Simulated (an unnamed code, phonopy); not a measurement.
Computed results, one entry a study.

```xyz
3
Lattice="3.133 0.000 0.000 -1.566 2.713 0.000 0.000 0.000 3.490" Properties=species:S:1:pos:R:3 pbc="T T T" subject="Grüneisen parameters and expansion of ZrB2 (P6/mmm)" method="DFT LDA, scalar-relativistic, plane waves, PAW; PAW set soft_1" program="unnamed code and phonopy 4.10.0" settings_of_one_run="cutoff 420 eV, 15×15×12 k-mesh, Methfessel-Paxton occupations, smearing width 0.2 eV, search for lower states off, 3×3×4 q-mesh, PAW set soft 1" cost="15 runs, 96 s in all on 1 × NVIDIA GB200 with 18 threads of Arm Neoverse V2, shared host (the runs of this entry)" notes="The program’s warnings: phonon interpolation lacks quadrupole term. The fit leaves out the electrons’ free energy, which adds to C_P and to the expansion of a metal at high temperature." volume_expansion_coefficient_at_300_k="14.1 1e-6/K" isothermal_bulk_modulus_at_300_k="252.8 GPa" c_p_at_300_k="16.00 J/mol-atom/K" grueneisen_parameter_at_300_k="1.347" mean_mode_grueneisen_parameter_at_300_k="1.33"
Zr    0.000    0.000    0.000
B     0.000    1.809    1.745
B     1.566    0.904    1.745
```

[Logs are printed without paths, hosts, clocks, repeated set-up lines and the standing remarks that a program may print on its own settings, such as how far it seeks lower states.]

[Hosts, paths, dates, database ids (printed as entryN), source tags and the programs' standing remarks are cut or masked in the printed files.]

[A step with changed settings may run another functional than the one named; its input shows which.]
